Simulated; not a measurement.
# Charge state 0 of Cl_i (4-fold void) in ThCl4 (I4_1/amd), part 2 of 2

Wanted: the geometry of Cl_i (4-fold void) at charge 0 in ThCl4 (I4_1/amd), and the states that it brings. We take a cell of 40 host atoms with 1 Cl put in.

Plane-wave PAW DFT, PBEsol; relaxation and single points of a defect supercell.

So far: The structure; Relaxation, PBEsol.

**3. Single point on the relaxed structure**

Level of this step: plane-wave PAW DFT, PBEsol; single point of a neutral defect supercell on the structure relaxed with PBEsol.

This run also reports how far each state near the gap is spread, and the spin density at the nuclei.

File q0_M1.point/input.yaml:

```yaml
crystal:
  checkpoint: "../q0_M1.relax.run"
  host: checkpoint
basis:
  ecutwfc: 420
  xc_grid: 2
hamiltonian:
  xc: pbesol
kpoints:
  mp_grid: { grid: [1, 1, 1] }
magnetization:
  spin_polarized: true
  initial_magnetization: 1
  spin_locking: { lock_magnetization: hard }
scf:
  occupations: { method: fermi_dirac, width: 0.01 }
  max_iter: 60
output:
  forces: true
  eigenvalues: true
  charged_corrections:
    epsilon: [4.06, 4.06, 3.65]
    static_epsilon: [11.69, 11.69, 6.61]
    defect_position: [0.375, 0.875, 0.395513]
  eigenstates: { localisation: true }
  populations: true
  efg: {}
checkpoint:
  read: "../q0_M1.relax.run"
  write: "../q0_M1.point.run"
  compress: false
  write_wavefunctions: false
  write_every: 100000
```

Launch:

```console
> dft run input.yaml --threads 4 --pin off --max-ram 7536MiB --backend cpu --events-out ev --progress --plain --runs-dir out
```

Numbers of over 12 decimals in the logs are rounded to 6 here.

The log of the run:

```text
[...]
crystal.checkpoint: the structure is that of <dir>, a `relax` run, at its step 13: its result, under pbesol at a charge of 0 e; 41 atoms read, 0 with a starting moment; crystal.structure_sha256 for this input is
Th: projections on atomic orbitals take those of the free atom [Xe 4f14 5d10] 5f0 6s2 6p6 6d2 7s2, of charge +0.00 (hamiltonian.pseudopotentials.projection_atoms); [...]
Th: output.efg is read without spin–orbit coupling, which moves field gradients at and beside such atoms by some per cent and up to a factor of two; PAW files take it under magnetization.noncollinear and magnetization.spin_orbit
[...]
Crystal: 41 atoms, lattice volume = 1070.020 Å³
Basis set: ecut = 420 eV, 20853 PW (Γ), exchange–correlation on 160×160×160 points (8 copies of the dense FFT grid, shifted against one another)
Bands: 205, of which v1, the nominal top of the filled ones, is band 164 counted from 1 (163 counted from 0)
Symmetry: 1 space group operations
[...]
k-points: 1
[...]
Stability of the state it starts from, as read at its close in the collinear treatment: not read negative (Ritz values of 1 − χ₀K, real part plus size of imaginary part, from 0.97 to 1.0, by its mixing steps under no symmetry); [...]
Starting moments: Σ|m| = 1 μB on 41 of 41 sites; this step starts from the density that it was given
[...]
iter 1 solved again at ethr=1.12e-12 eV; its pass at ethr=3.10e-3 eV (dr2=3.65e-9 eV) is discarded
[...]
SCF iter   2: F=-139541.233000 eV  HF=-139541.233000 eV  |F-HF|=2.21e-9  |Δ(HF+E_count)|=   1.16e-9  Δρ=1.71e-7 (↑1.70e-7 ↓1.71e-7)  dr2=2.30e-9  dr2_m=2.40e-11  M=1.000 μB ∫|m|=1.076 μB  ethr=1.07e-12  ⟨swp⟩=1.5  Hψ=419  notcnv=0
SCF 1 converged in 2 iterations: F = -139541.233000 eV  dr2 = 2.30e-9
[...]
SCF converged after 2 iterations
Magnetization: 1.0000 μB (164.0000 up, 163.0000 down)
Absolute magnetization: 1.0760 μB (∫|ρ↑−ρ↓|, with the PAW one-centre terms)
[...]
Per-site moments (μB) at R_I (Å): [(0.000181405, 1.114431), (-0.00106045, 1.125105), (0.000193927, 1.114968), [... 38 left out ...]
Free energy (F): -139541.233000 eV
[...]
Internal energy: -139541.233000 eV  (E = F + TS)
E sigma→0 (E₀):  -139541.233000 eV
Fermi energy:    4.897820 (↑ 6.328882, ↓ 4.826211) eV
[...]
--- Forces (eV/Å), atoms counted from 1 ---
  atom   1  Th     0.00411949    -0.01149593    -0.00017513
  atom   2  Th    -0.01127426    -0.00037808     0.00169524
  [... 3 atoms left out ...]
  atom   6  Th    -0.00575267     0.01472480     0.01590804
  atom   7  Th     0.00224061    -0.01636877    -0.00193668
  [... 2 atoms left out ...]
  atom  10  Cl     0.00345279    -0.00068593     0.00123658
  [... 7 atoms left out ...]
  atom  18  Cl     0.00081250     0.00480675    -0.00059444
  [... 8 atoms left out ...]
  atom  27  Cl    -0.00147077    -0.00165798     0.00103858
  [... 2 atoms left out ...]
  atom  30  Cl     0.00623709    -0.00201184     0.00078105
  [... 3 atoms left out ...]
  atom  34  Cl     0.00119573    -0.00048889     0.00142978
  [... 2 atoms left out ...]
  atom  37  Cl    -0.00564237     0.01369964    -0.00682169
  [... 3 atoms left out ...]
  atom  41  Cl    -0.00011148    -0.01566301    -0.00999326
  max |Σ_I F_I| component: 1.76e-5 eV/Å
--- PAW observables at the nuclei: V_zz in 10²¹ V/m², potentials from the cell's mean, atoms counted from 1 ---
  [... 2 lines on atoms farther from the defect left out ...]
  atom   2  Th V_zz =   +17.381810   η = 0.8868   by run symmetry: allowed
            electrostatic potential = -20408.913142 V   contact ρ = 31035252.841120 e/Å³   contact ρ_s (e/Å³): all electrons -0.345971, valence -0.362130
  [... 6 lines on atoms farther from the defect left out ...]
  atom   6  Th V_zz =   +15.740835   η = 0.8024   by run symmetry: allowed
[...]
atom   7  Th V_zz =   +14.823575   η = 0.1854   by run symmetry: allowed
[...]
atom  10  Cl V_zz =    +6.346246   η = 0.4532   by run symmetry: allowed
[...]
atom  18  Cl V_zz =    +4.537387   η = 0.6065   by run symmetry: allowed
[...]
atom  27  Cl V_zz =    +5.959381   η = 0.4709   by run symmetry: allowed
[...]
atom  30  Cl V_zz =    +5.638968   η = 0.5101   by run symmetry: allowed
[...]
atom  34  Cl V_zz =    +5.786668   η = 0.2313   by run symmetry: allowed
[...]
atom  37  Cl V_zz =   +16.882686   η = 0.5031   by run symmetry: allowed
[...]
atom  41  Cl V_zz =   +16.797224   η = 0.5044   by run symmetry: allowed
[...]
--- Band table (eV) ---
[...]
--- Löwdin populations: 41 sites ---
  site symbol       q [e]    m [muB]
     0     Th     11.2282     0.0002
     1     Th     11.2494    -0.0081
  [... 3 atoms left out ...]
     5     Th     11.2409    -0.0052
     6     Th     11.2261     0.0006
  [... 2 atoms left out ...]
     9     Cl      7.1550     0.0143
  [... 7 atoms left out ...]
    17     Cl      7.1663     0.0466
  [... 8 atoms left out ...]
    26     Cl      7.1626     0.0072
  [... 2 atoms left out ...]
    29     Cl      7.1600    -0.0008
  [... 3 atoms left out ...]
    33     Cl      7.1693     0.0004
  [... 2 atoms left out ...]
    36     Cl      7.0274     0.4278
  [... 3 atoms left out ...]
    40     Cl      7.0260     0.4266
  spilling = 0.003300 (of n_electrons = 327.000000)
```

Wall time 16 s (4 threads of Arm Neoverse V1, shared host); peak memory 1.6 GiB.

From eigenstates.tsv, first k-point; energies on the run's zero. The participation number counts the atoms that a state is spread over, of 41; bands count from 0.

| spin | band | energy (eV) | occupation | participation | largest share on | share |
| --- | --- | --- | --- | --- | --- | --- |
| down | 157 | 3.991 | 1.00 | 20.6 | Cl30 | 0.11 |
| down | 158 | 4.047 | 1.00 | 23.3 | Cl32 | 0.09 |
| down | 159 | 4.086 | 1.00 | 21.8 | Cl13 | 0.07 |
| down | 160 | 4.097 | 1.00 | 18.2 | Cl27 | 0.09 |
| down | 161 | 4.170 | 1.00 | 17.0 | Cl10 | 0.09 |
| down | 162 | 4.412 | 1.00 | 32.6 | Cl39 | 0.04 |
| down | 163 | 5.240 | 0.00 | 3.1 | Cl37 | 0.40 |
| down | 164 | 8.104 | 0.00 | 7.0 | Th6 | 0.26 |
| down | 165 | 8.138 | 0.00 | 7.8 | Th2 | 0.21 |
| down | 166 | 8.146 | 0.00 | 6.8 | Th2 | 0.31 |
| down | 167 | 8.149 | 0.00 | 8.6 | Th6 | 0.22 |
| up | 158 | 4.037 | 1.00 | 22.5 | Cl32 | 0.10 |
| up | 159 | 4.080 | 1.00 | 22.1 | Cl13 | 0.07 |
| up | 160 | 4.085 | 1.00 | 19.3 | Cl27 | 0.09 |
| up | 161 | 4.159 | 1.00 | 17.6 | Cl10 | 0.09 |
| up | 162 | 4.405 | 1.00 | 32.3 | Cl39 | 0.04 |
| up | 163 | 4.556 | 1.00 | 4.1 | Cl37 | 0.34 |
| up | 164 | 8.103 | 0.00 | 7.0 | Th6 | 0.26 |
| up | 165 | 8.137 | 0.00 | 7.9 | Th2 | 0.21 |
| up | 166 | 8.145 | 0.00 | 6.8 | Th2 | 0.31 |
| up | 167 | 8.148 | 0.00 | 8.5 | Th6 | 0.22 |
| up | 168 | 8.165 | 0.00 | 8.0 | Th2 | 0.26 |

Under PBEsol at the zone centre alone, the highest filled state is spin up, spread over 4 of 41 atoms, and the lowest empty one, 0.68 eV above it, is spin down, spread over 3 of 41 atoms.

Löwdin populations of the atoms near the centre, and their excess over far atoms of the same element, which can also hold differences between inequivalent host sites (the log counts sites from 0):

```csv
atom,distance from the centre (Å),electrons,excess
Cl41,1.06,7.026,-0.134
Cl18,2.41,7.166,0.006
Cl27,2.63,7.163,0.003
Cl10,2.86,7.155,-0.005
Th2,3.16,11.249,0.029
Cl30,3.38,7.160,0.000
Cl34,3.42,7.169,0.009
Th6,3.44,11.241,0.021
```

The largest moments in the atoms' spheres: Cl37 0.36, Cl41 0.36, Cl20 0.05, Cl18 0.05, Cl10 0.01, Cl33 0.01 μB.

Isotropic hyperfine couplings from the contact spin densities (Fermi contact term with core polarisation, no dipolar part), the largest:

```
atom  isotope  distance from the centre (Å)  contact spin density (e/Å³)  A (MHz)
Cl41     35Cl                          1.06                        0.362     23.5
Cl37     35Cl                          3.52                        0.362     23.5
Cl20     35Cl                          6.54                        0.158     10.2
Cl18     35Cl                          2.41                        0.150      9.8
 Th2    229Th                          3.16                       -0.346     -7.4
 Th6    229Th                          3.44                       -0.275     -5.9
Cl10     35Cl                          2.86                       0.0409      2.7
Cl33     35Cl                          5.65                       0.0380      2.5
 Th5    229Th                          6.42                      -0.0509     -1.1
Cl27     35Cl                          2.63                       0.0162      1.1
```

**4. A variation**

The first relaxation is repeated from another random start, with a change in its input.

File q0_M1.try1/input.yaml:

```yaml
crystal:
  lattice:
    - [0.0, 8.44763865, 7.49706721]
    - [8.44763865, 0.0, 7.49706721]
    - [8.44763865, 8.44763865, 0.0]
  atoms:
    - { symbol: Th, position: [0.125, 0.625, 0.875] }
    - { symbol: Th, position: [0.375, 0.875, 0.125] }
[... 3 atom lines left out ...]
    - { symbol: Th, position: [0.25, 0.25, 0.25] }
    - { symbol: Th, position: [0.5, 0.5, 0.5] }
[... 2 atom lines left out ...]
    - { symbol: Cl, position: [0.37067919, 0.05618994, 0.44381006] }
[... 4 atom lines left out ...]
    - { symbol: Cl, position: [0.74567919, 0.93118994, 0.25432081] }
[... 2 atom lines left out ...]
    - { symbol: Cl, position: [0.37932081, 0.69381006, 0.62067919] }
[... 2 atom lines left out ...]
    - { symbol: Cl, position: [0.00432081, 0.81881006, 0.68118994] }
[... 5 atom lines left out ...]
    - { symbol: Cl, position: [0.56881006, 0.75432081, 0.24567919] }
[... 2 atom lines left out ...]
    - { symbol: Cl, position: [0.44381006, 0.12932081, 0.05618994] }
[... 3 atom lines left out ...]
    - { symbol: Cl, position: [0.30618994, 0.62067919, 0.37932081] }
[... 2 atom lines left out ...]
    - { symbol: Cl, position: [0.18118994, 0.99567919, 0.31881006] }
[... 3 atom lines left out ...]
    - { symbol: Cl, position: [0.375, 0.875, 0.395513] }
  host:
    repeats: [1, 1, 1]
    atoms:
      - { symbol: Th, position: [0.125, 0.625, 0.875] }
      - { symbol: Th, position: [0.375, 0.875, 0.125] }
      # ... 38 more atoms of the perfect host
basis:
  ecutwfc: 420
  xc_grid: 2
hamiltonian:
  xc: pbesol
kpoints:
  mp_grid: { grid: [1, 1, 1] }
magnetization:
  spin_polarized: true
  initial_magnetization: 1
  spin_locking: { lock_magnetization: hard }
scf:
  occupations: { method: fixed }
  max_iter: 60
output:
  forces: true
  charged_corrections:
    epsilon: [4.06, 4.06, 3.65]
    static_epsilon: [11.69, 11.69, 6.61]
    defect_position: [0.375, 0.875, 0.395513]
relax:
  f_tol: 0.03
  max_steps: 40
  random_displacement: { amplitude: 0.05, seed: 2171 }
  constraints:
    - { sites: [0, 2, 3, 4, 7, 8, 10, 11, 12, 13, 16, 18, 19, 21, 22, 24, 25, 27, 30, 31, 32, 35, 37, 38, 39], fix: xyz }
```

The log of the run:

```text
[...]
Crystal: 41 atoms, lattice volume = 1070.020 Å³
Basis set: ecut = 420 eV, 20853 PW (Γ), exchange–correlation on 160×160×160 points (8 copies of the dense FFT grid, shifted against one another)
Bands: 205, of which v1, the nominal top of the filled ones, is band 164 counted from 1 (163 counted from 0)
Symmetry: 1 space group operations
k-points: 1
[...]
Starting moments: Σ|m| = 1 μB on 41 of 41 sites
[...]
SCF iter   1: F=—  HF=-139550.385180 eV  |F-HF|=—  |Δ(HF+E_count)|=         —  Δρ=2.83e-2 (↑2.83e-2 ↓2.61e-2)  dr2=1.10e2  dr2_m=5.95e-2  M=1.000 μB ∫|m|=1.031 μB  β_m=0.30  ethr=3.10e-3  ⟨swp⟩=4.0  Hψ=1350  notcnv=0  defer=42
[...]
SCF iter   9: F=-139537.322141 eV  HF=-139537.322140 eV  |F-HF|=8.66e-7  |Δ(HF+E_count)|=   8.33e-5  Δρ=1.26e-5 (↑1.21e-5 ↓1.26e-5)  dr2=1.20e-5  dr2_m=7.86e-8  M=1.000 μB ∫|m|=1.079 μB  ethr=6.88e-9  ⟨swp⟩=5.0  Hψ=1272  notcnv=0
SCF 1 converged in 9 iterations: F = -139537.322141 eV  dr2 = 1.20e-5
[...]
relax step   1: F+E_penalty+E_count = -139537.32214083 eV  Δ(F+E_penalty+E_count) = +0.000e0 eV  max|allowed force component| = 3.107e0 eV/Å  Δτ_max = 0.0000 Å  (9 SCF iters, dr2 threshold 2.25e-5 eV, accepted)
[...]
relax step   2: F+E_penalty+E_count = -139539.23031738 eV  Δ(F+E_penalty+E_count) = -1.908e0 eV  max|allowed force component| = 2.217e0 eV/Å  Δτ_max = 0.1949 Å  (6 SCF iters, dr2 threshold 1.00e-4 eV, accepted)
[...]
[... 3 atoms left out ...]
  atom   6  Th     0.00154490    -0.00062291     0.00117103
  atom   7  Th    -0.00066272     0.00057497    -0.01207933
  [... 2 atoms left out ...]
  atom  10  Cl     0.00028759    -0.00096260    -0.00460765
  [... 7 atoms left out ...]
  atom  18  Cl    -0.00210456     0.00006124     0.00559097
  [... 8 atoms left out ...]
  atom  27  Cl    -0.00202117     0.00158618     0.00241099
  [... 2 atoms left out ...]
  atom  30  Cl    -0.00188491    -0.00053088    -0.00255160
  [... 3 atoms left out ...]
  atom  34  Cl    -0.00021717    -0.00105370     0.00117372
  [... 2 atoms left out ...]
  atom  37  Cl    -0.00318538     0.00217126     0.00333157
  [... 3 atoms left out ...]
  atom  41  Cl     0.00381093    -0.00088295     0.00458381
  max |Σ_I F_I| component: 1.81e-5 eV/Å
--- Band table (eV) ---
[...]
--- Relaxed structure (10 steps of the walk, 10 accepted, 0 SCFs on fresh bases) ---
  F+E_penalty+E_count = -139541.04431247 eV   max|allowed force component| = 1.208e-2 eV/Å
  atoms:
    - { symbol: Th, position: [0.125000, 0.625, 0.875] }
    - { symbol: Th, position: [0.375356, 0.875317, 0.128268] }
[...]
- { symbol: Th, position: [0.248742, 0.252697, 0.248111] }
    - { symbol: Th, position: [0.499930, 0.506477, 0.497720] }
[...]
- { symbol: Cl, position: [0.360577, 0.065041, 0.451725] }
[...]
- { symbol: Cl, position: [0.396677, 0.662743, 0.659122] }
[...]
- { symbol: Cl, position: [0.626007, 0.694162, 0.181951] }
    [... 2 atoms left out ...]
    - { symbol: Cl, position: [0.446061, 0.129364, 0.056534] }
    [... 3 atoms left out ...]
    - { symbol: Cl, position: [0.306956, 0.617309, 0.378100] }
    [... 2 atoms left out ...]
    - { symbol: Cl, position: [0.162478, 1.016389, 0.300874] }
    [... 3 atoms left out ...]
    - { symbol: Cl, position: [0.460761, 0.824461, 0.345719] }
[key lines of the parts left out:]
SCF converged after 6 iterations
Magnetization: 1.0000 μB (164.0000 up, 163.0000 down)
Free energy (F): -139541.044312 eV
Fermi energy:    4.669014 (↑ 4.669014, ↓ 4.428057) eV
```

Elapsed: 94 s, on 4 threads; peak memory 1.6 GiB.

The run converged with other settings, drawn as a test and not checked for convergence; the results below rest on the first set.

What was changed: neighbours alone relax (within 4.5 A).

Its energy stands 0.189 eV above that of the sound run.

**5. Outcome**

```yaml
charge: 0
total_moment: 1.00 μB, locked in the input
energy_gained_in_the_first_finished_relaxation_of_this_state_as_set_up: 4.50 eV, from the start as set up
largest_displacement_from_the_places_given_at_the_start: 1.22 Å
neighbours_of_cl41: Cl 2.55, Th 2.91, Th 2.97, Cl 3.09, Cl 3.10, Cl 3.25, Cl 3.31 Å
highest_filled_state_at_the_first_k_point: spin up, spread over 4 of 41 atoms
lowest_empty_state_at_the_first_k_point: 0.68 eV above it, spin down, spread over 3 of 41 atoms
largest_moment_in_an_atom_s_sphere: 0.36 μB on Cl37; 1 other comes within a tenth of that
largest_contact_hyperfine_coupling: 24 MHz (35Cl, Cl41)
```

**Reading.** At charge 0 the cell relaxes by 4.50 eV from its start (a figure that depends in part on that start) in its first finished relaxation; after the last one (PBEsol) atoms stand up to 1.22 Å from the places given at the start; at the first k-point the highest filled state is spread over 4 of 41 atoms and the lowest empty one lies 0.68 eV above it. The energy fell by 4.501 eV from the randomly displaced start; against the sites as typed, Cl37 ends farthest off, by 1.22 Å, once the mean shift is taken out. Cl41 ends 1.06 Å from where it was put, so the defect's name tells the start alone. Keep in mind: sampling at the zone centre alone can move energies of charged and open-shell states by tenths of an eV or more in cells of this size; PBEsol makes the gap too small and tends to spread out bound carriers; spin–orbit coupling, which can matter with heavy atoms, is left out.

[Logs are printed without paths, hosts, clocks, repeated set-up lines and the standing remarks that a program may print on its own settings, such as how far it seeks lower states.]

[Hosts, paths, dates, database ids (printed as entryN), source tags and the programs' standing remarks are cut or masked in the printed files.]

[A defect's name tells the site on which it was built; relaxed atoms can leave that site.]

[For some hosts the program warned that the k-mesh of the response run may be too coarse for force constants and the static dielectric constant; such warnings are not shown here.]
